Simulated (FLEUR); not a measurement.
**Al3V: which magnetic order is lowest**

Wanted: the moments of Al3V and the energy of each order that was tried.

Method: PBE; all-electron FLAPW, Dirac cores, scalar-relativistic bands, in FLEUR MaX-R8.1.

## (1) Starting point

It takes space group Pm-3m (No. 221, cubic). The conventional cell has a = 3.905 Å, b = 3.905 Å, c = 3.905 Å, α = 90.00°, β = 90.00°, γ = 90.00°. Nearest to Al lie 8 Al at 2.76 Å and 4 V at 2.76 Å. Nearest to V lie 12 Al at 2.76 Å. Farther neighbours are not listed.

The settings of this session are cheaper than careful work needs (see the inputs), so it shows what such settings give, not the properties of the crystal.

The cell comes from a database of computed structures and need not be the stable phase.

## (2) Order 1, typed as ferro +

The parallel start comes first: it shows whether parallel moments hold.

inpgen writes inp.xml from crystal.txt; cutoffs, mixing, functional, smearing and local orbitals are then set in the file. The k list default-1 (kpts.xml, not shown) is a Γ-centred 8×8×8 mesh; where the ranks do not divide the number of points, some are split in two of half the weight.

File inp.xml:

```
<?xml version="1.0" encoding="UTF-8" standalone="no"?>
<fleurInput fleurInputVersion="0.39">
   <comment>
      Al3V
   </comment>
   <calculationSetup>
      <cutoffs Kmax="2.52" Gmax="7.6" GmaxXC="7.6" numbands="0"/>
      <scfLoop itmax="90" minDistance="0.00002" maxIterBroyd="15" imix="Anderson" alpha="0.05" precondParam="0.0" spinf="2.0" sdNocoIR="T"/>
      <coreElectrons ctail="T" frcor="F" kcrel="0" coretail_lmax="0"/>
      <xcFunctional name="pbe" relativisticCorrections="F"/>
      <magnetism jspins="2"/>
      <soc l_soc="F" theta="0.0" phi="0.0" spav="F"/>
      <expertModes spex="0" secvar="F"/>
      <geometryOptimization l_f="F" forcealpha="1.0" forcemix="BFGS" epsdisp="0.00001" epsforce="0.00001"/>
      <ldaU l_linMix="F" mixParam="0.05" spinf="1.0"/>
   </calculationSetup>
   <cell>
      <bzIntegration valenceElectrons="22.0" mode="hist" fermiSmearingEnergy="0.00293995">
         <kPointListSelection listName="default-1"/>
         <xi:include xmlns:xi="http://www.w3.org/2001/XInclude" href="kpts.xml"> </xi:include>
      </bzIntegration>
      <xi:include xmlns:xi="http://www.w3.org/2001/XInclude" href="sym.xml"> </xi:include>
      <bulkLattice scale="1.0">
         <bravaisMatrix>
            <row-1>    7.3800457001588589     0.0000000000000000     0.0000000000000000</row-1>
            <row-2>    0.0000000000000000     7.3800457001588589     0.0000000000000000</row-2>
            <row-3>    0.0000000000000000     0.0000000000000000     7.3800457001588589</row-3>
         </bravaisMatrix>
      </bulkLattice>
   </cell>
   <atomSpecies>
      <species name="Aluminum (Al)" element="Al" atomicNumber="13">
         <mtSphere radius="2.54" gridPoints="839" logIncrement="0.014"/>
         <atomicCutoffs lmax="10" lnonsphr="8"/>
         <electronConfig flipSpins="F">
            <coreConfig>(1s1/2) (2s1/2) (2p1/2) (2p3/2)</coreConfig>
            <valenceConfig>(3s1/2) (3p1/2) (3p3/2)</valenceConfig>
            <stateOccupation state="(3p1/2)" spinUp="0.166667" spinDown="0.166667"/>
            <stateOccupation state="(3p3/2)" spinUp="0.333333" spinDown="0.333333"/>
         </electronConfig>
         <energyParameters s="3" p="3" d="3" f="4"/>
      </species>
      <species name="Vanadium (1.501" element="V" atomicNumber="23">
         <mtSphere radius="2.54" gridPoints="839" logIncrement="0.014"/>
         <atomicCutoffs lmax="10" lnonsphr="8"/>
         <electronConfig flipSpins="F">
            <coreConfig>(1s1/2) (2s1/2) (2p1/2) (2p3/2)</coreConfig>
            <valenceConfig>(3s1/2) (3p1/2) (3p3/2) (4s1/2) (3d3/2) (3d5/2)</valenceConfig>
            <stateOccupation state="(3d3/2)" spinUp="0.6" spinDown="0.6"/>
            <stateOccupation state="(3d5/2)" spinUp="1.6505" spinDown="0.1495"/>
         </electronConfig>
         <energyParameters s="4" p="4" d="3" f="4"/>
         <lo type="SCLO" l="0" n="3" eDeriv="0"/>
         <lo type="SCLO" l="1" n="3" eDeriv="0"/>
      </species>
   </atomSpecies>
   <atomGroups>
      <atomGroup species="Aluminum (Al)">
         <relPos label="                   1">1.000/2.000 1.000/2.000 .0000000000</relPos>
         <relPos label="                   2">1.000/2.000 .0000000000 1.000/2.000</relPos>
         <relPos label="                   3">.0000000000 1.000/2.000 1.000/2.000</relPos>
         <force calculate="T" relaxXYZ="TTT"/>
      </atomGroup>
      <atomGroup species="Vanadium (1.501">
         <relPos label="                   4">.0000000000 .0000000000 .0000000000</relPos>
         <force calculate="T" relaxXYZ="TTT"/>
      </atomGroup>
   </atomGroups>
   <output dos="F" band="F" slice="F">
      <bandDOS minEnergy="-.5*Htr" maxEnergy="0.5*Htr" sigma="0.015" storeEVData="T"/>
      <plotting iplot="0" polar="F">
         <plot TwoD="T" vec1="  1.0  0.0  0.0" vec2="  0.0  1.0  0.0" vec3="  0.0  0.0  1.0" zero="  0.0  0.0  0.0" file="plot"/>
      </plotting>
      <moessbauerParams electricFieldGradient="F" isomerShift="F" coreHyperfine="F" valenceHyperfine="F"/>
   </output>
</fleurInput>
```

File crystal.txt:

```
Al3V
&input film=F cartesian=F /
3.90535200000  0.00000000000  0.00000000000
0.00000000000  3.90535200000  0.00000000000
0.00000000000  0.00000000000  3.90535200000
1.8897261246
1.0 1.0 1.0

4
13 0.50000000000  0.50000000000  0.00000000000
13 0.50000000000  0.00000000000  0.50000000000
13 0.00000000000  0.50000000000  0.50000000000
23 0.00000000000  0.00000000000  0.00000000000 : 1.501

&kpt div1=8 div2=8 div3=8 gamma=T /
```

Command:

```sh
> OMP_NUM_THREADS=1 inpgen -f crystal.txt > inpgen.log  # inp.xml is then edited as shown
> OMP_NUM_THREADS=1 mpirun -n 4 fleur_MPI > fleur.log
```

Log:

```text
Welcome to FLEUR        (www.flapw.de)
      MaX-Release 8.1          (www.max-centre.eu)

 ========== k-point set info ==========
 Selected k-point list: default-1
 k-point list type: mesh
 0 x 0 x 0
 Number of k points: 36

 ------------Calculation Setup---------------------------
 Number of MPI-tasks      :            4
 Number of PE/node        :            4
 Number of OMP-threads    :            1
 k-points in parallel     :            4
 pe's per k-point         :            1
 No of k-point loops      :            9
 Eigenvalue solver        :       lapack
 Number of basis functions:          160
 Approximate size of matrices (H+S) per k-point:         0.000 GB
 --------------------------------------------------------
 Iteration:     1   Distance:       5.30078953 me/bohr^3
 Iteration:     2   Distance:       5.04655957 me/bohr^3
 Iteration:     3   Distance:       4.79220550 me/bohr^3
 Iteration:     4   Distance:       1.81623877 me/bohr^3
 Iteration:     5   Distance:       1.21924729 me/bohr^3
 Iteration:     6   Distance:       0.58373410 me/bohr^3
 Iteration:     7   Distance:       0.55415004 me/bohr^3
 Iteration:     8   Distance:       0.26035798 me/bohr^3
 Iteration:     9   Distance:       0.32448894 me/bohr^3
 Iteration:    10   Distance:       0.26535479 me/bohr^3
[... 12 iterations left out ...]
 Iteration:    23   Distance:       0.00273532 me/bohr^3
 Iteration:    24   Distance:       0.00148238 me/bohr^3
 Iteration:    25   Distance:       0.00162691 me/bohr^3
 Iteration:    26   Distance:       0.00033731 me/bohr^3
 Iteration:    27   Distance:       0.00022745 me/bohr^3
 Iteration:    28   Distance:       0.00011946 me/bohr^3
 Iteration:    29   Distance:       0.00006354 me/bohr^3
 Iteration:    30   Distance:       0.00006402 me/bohr^3
 Iteration:    31   Distance:       0.00006389 me/bohr^3
 Iteration:    32   Distance:       0.00001647 me/bohr^3

 ********************************************************************
 Run finished successfully
 Stop message:
   all done
 ********************************************************************

--- out.xml (last complete iteration) ---
<iteration numberForCurrentRun="   32" overallNumber="   32">
         <energyParameters units="Htr">
            <atomicEP atomType="1" spin="1" branch="3s" branchLowest="-3.49" branchHighest="0.90" value="0.0784888945"/>
            <atomicEP atomType="1" spin="1" branch="3p" branchLowest="-2.07" branchHighest="1.30" value="0.2358073824"/>
            <atomicEP atomType="1" spin="1" branch="3d" branchLowest="-9.99" branchHighest="1.68" value="0.4147445032"/>
            <atomicEP atomType="1" spin="1" branch="4f" branchLowest="-9.99" branchHighest="3.19" value="0.5828370933"/>
            <atomicEP atomType="2" spin="1" branch="4s" branchLowest="-2.07" branchHighest="1.65" value="0.1567747442"/>
            <atomicEP atomType="2" spin="1" branch="4p" branchLowest="-1.10" branchHighest="2.13" value="0.2738160676"/>
            <atomicEP atomType="2" spin="1" branch="3d" branchLowest="-9.99" branchHighest="0.43" value="0.2649001970"/>
            <atomicEP atomType="2" spin="1" branch="4f" branchLowest="-9.99" branchHighest="2.82" value="0.5675946679"/>
            <loAtomicEP atomType="2" spin="1" branch="3s" branchLowest="-21.64" branchHighest="-2.07" value="-2.0835579985"/>
            <loAtomicEP atomType="2" spin="1" branch="3p" branchLowest="-17.98" branchHighest="-1.10" value="-1.1227642155"/>
            <atomicEP atomType="1" spin="2" branch="3s" branchLowest="-3.49" branchHighest="0.89" value="0.0764903184"/>
            <atomicEP atomType="1" spin="2" branch="3p" branchLowest="-2.07" branchHighest="1.30" value="0.2339585396"/>
            <atomicEP atomType="1" spin="2" branch="3d" branchLowest="-9.99" branchHighest="1.68" value="0.4130387209"/>
            <atomicEP atomType="1" spin="2" branch="4f" branchLowest="-9.99" branchHighest="3.18" value="0.5811944609"/>
            <atomicEP atomType="2" spin="2" branch="4s" branchLowest="-2.04" branchHighest="1.69" value="0.1789838937"/>
            <atomicEP atomType="2" spin="2" branch="4p" branchLowest="-1.06" branchHighest="2.17" value="0.2944255808"/>
            <atomicEP atomType="2" spin="2" branch="3d" branchLowest="-9.99" branchHighest="0.47" value="0.2960503184"/>
            <atomicEP atomType="2" spin="2" branch="4f" branchLowest="-9.99" branchHighest="2.85" value="0.5867902776"/>
            <loAtomicEP atomType="2" spin="2" branch="3s" branchLowest="-21.63" branchHighest="-2.04" value="-2.0477428087"/>
            <loAtomicEP atomType="2" spin="2" branch="3p" branchLowest="-17.97" branchHighest="-1.06" value="-1.0870893063"/>
         </energyParameters>
         <bandgap value="0.0025360257" units="eV"/>
         <sumValenceSingleParticleEnergies value="-8.5160645719" units="Htr"/>
         <FermiEnergy value="0.3010848759" units="Htr"/>
         <valenceDensity>
            <mtCharges spin="1">
               <mtCharge atomType="1" total="1.0338516" s="0.3978868" p="0.5167211" d="0.1052953" f="0.0113075"/>
               <mtCharge atomType="2" total="6.5223053" s="1.1675831" p="3.1552895" d="2.1895747" f="0.0088697"/>
            </mtCharges>
            <mtCharges spin="2">
               <mtCharge atomType="1" total="1.0408127" s="0.4093492" p="0.5272581" d="0.0936092" f="0.0089157"/>
               <mtCharge atomType="2" total="5.4561534" s="1.1371334" p="3.1438790" d="1.1664081" f="0.0079934"/>
            </mtCharges>
            <spinDependentCharge spin="1" total="11.5794253" interstitial="1.9555653" mtSpheres="9.6238600"/>
            <spinDependentCharge spin="2" total="10.4205747" interstitial="1.8419832" mtSpheres="8.5785915"/>
            <totalCharge value="22.0000000000"/>
         </valenceDensity>
         <coreStates atomType="     1" atomicNumber=" 13" spin="1" kinEnergy="    120.1350061298" eigValSum="    -64.7633182916" lostElectrons=" 0.000683">
            <state n="1" l="0" j="0.5" energy="-55.0406336733" weight="1.0000000000"/>
            <state n="2" l="0" j="0.5" energy="-3.4929056122" weight="1.0000000000"/>
            <state n="2" l="1" j="0.5" energy="-2.0873816377" weight="1.0000000000"/>
            <state n="2" l="1" j="1.5" energy="-2.0711986842" weight="2.0000000000"/>
         </coreStates>
         <coreStates atomType="     1" atomicNumber=" 13" spin="2" kinEnergy="    120.1339794304" eigValSum="    -64.7643108392" lostElectrons=" 0.000684">
            <state n="1" l="0" j="0.5" energy="-55.0407731578" weight="1.0000000000"/>
            <state n="2" l="0" j="0.5" energy="-3.4930935576" weight="1.0000000000"/>
            <state n="2" l="1" j="0.5" energy="-2.0876030374" weight="1.0000000000"/>
            <state n="2" l="1" j="1.5" energy="-2.0714205432" weight="2.0000000000"/>
         </coreStates>
         <coreStates atomType="     2" atomicNumber=" 23" spin="1" kinEnergy="    437.8546077803" eigValSum="   -272.1976538796" lostElectrons=" 0.000000">
            <state n="1" l="0" j="0.5" energy="-196.6027999212" weight="1.0000000000"/>
            <state n="2" l="0" j="0.5" energy="-21.6415981572" weight="1.0000000000"/>
            <state n="2" l="1" j="0.5" energy="-18.1582693084" weight="1.0000000000"/>
            <state n="2" l="1" j="1.5" energy="-17.8974932464" weight="2.0000000000"/>
         </coreStates>
         <coreStates atomType="     2" atomicNumber=" 23" spin="2" kinEnergy="    437.9875176323" eigValSum="   -272.1581809290" lostElectrons=" 0.000000">
            <state n="1" l="0" j="0.5" energy="-196.6028830835" weight="1.0000000000"/>
            <state n="2" l="0" j="0.5" energy="-21.6296412973" weight="1.0000000000"/>
            <state n="2" l="1" j="0.5" energy="-18.1492143997" weight="1.0000000000"/>
            <state n="2" l="1" j="1.5" energy="-17.8882210742" weight="2.0000000000"/>
         </coreStates>
         <allElectronCharges>
            <spinDependentCharge spin="1" total="31.5794253" interstitial="1.9573835" mtSpheres="29.6220417"/>
            <spinDependentCharge spin="2" total="30.4205747" interstitial="1.8438065" mtSpheres="28.5767681"/>
            <totalCharge value="61.9999999357"/>
         </allElectronCharges>
         <magneticMomentsInMTSpheres units="muBohr">
            <globalMagMoment atomType="1" vec="0.00000   0.00000  -0.00696"/>
            <localMagMoment atomType="1" vec="0.00000   0.00000  -0.00696"/>
            <globalMagMoment atomType="2" vec="0.00000   0.00000   1.06615"/>
            <localMagMoment atomType="2" vec="0.00000   0.00000   1.06615"/>
         </magneticMomentsInMTSpheres>
         <moessbauerParams unitsHFF="kG" unitsIS="e/bohr^3" unitsEFG="Htr/bohr^2">
         </moessbauerParams>
         <totalEnergy value="    -1677.7785259792" units="Htr">
            <sumOfEigenvalues value="     -941.4547867729">
               <coreElectrons value="-932.9387222011"/>
               <valenceElectrons value="-8.5160645719"/>
            </sumOfEigenvalues>
            <densityCoulombPotentialIntegral value="-2499.7138654530"/>
            <densityEffectivePotentialIntegral value="-2630.8844376623"/>
            <chargeDenXCDenIntegral value="-101.4266118733"/>
            <FockExchangeEnergyValence value="0.0000000000"/>
            <FockExchangeEnergyCore value="0.0000000000"/>
            <atomTypeDependentContributions atomType="1">
               <electronNucleiInteractionDifferentMTs value="867.7825497957"/>
               <MadelungTerm value="-12.2174140676"/>
            </atomTypeDependentContributions>
            <atomTypeDependentContributions atomType="2">
               <electronNucleiInteractionDifferentMTs value="1128.2756264615"/>
               <MadelungTerm value="-7.6490419440"/>
            </atomTypeDependentContributions>
            <tkbTimesEntropy value="0.0032351623"/>
            <freeEnergy value="-1677.7817611415"/>
            <extrapolationTo0K value="-1677.7801435604"/>
         </totalEnergy>
         <densityConvergence units="me/bohr^3">
            <chargeDensity spin="1" distance="0.0000116056"/>
            <chargeDensity spin="2" distance="0.0000114577"/>
            <overallChargeDensity distance="0.0000161448"/>
            <spinDensity distance="0.0000164706"/>
         </densityConvergence>
      </iteration>
```

It took 20 s on 4 MPI ranks of Arm Neoverse V1, shared host; peak memory 0.24 GiB; 79 s of CPU time.

Spin moment in the muffin-tin sphere by atom:

```
atom  spin moment in the muffin-tin sphere (μB)
 Al1                                      -0.01
 Al2                                      -0.01
 Al3                                      -0.01
  V4                                       1.07
```

This step gave:

```
free energy                                                       : -45654.7675 eV
program's band gap on this mesh (in a metal only a level spacing) : 0.002536 eV
magnetization                                                     : 1.159 μB
final state                                                       : ferromagnetic
```

After 32 cycles the largest moment stands at 1.07 μB.

(Continued in part 2 of 3.)

[Logs and program files are shortened in this print: banners, set-up blocks, solver, clock and traceback lines can be left out without a mark of their own.]

[Logs are printed without paths, hosts, clocks, repeated set-up lines and the standing remarks that a program may print on its own settings, such as how far it seeks lower states.]

[Hosts, paths, dates, database ids (printed as entryN), source tags and the programs' standing remarks are cut or masked in the printed files.]

[Where a cell is said to come from a database of computed structures, the database is the Materials Project.]
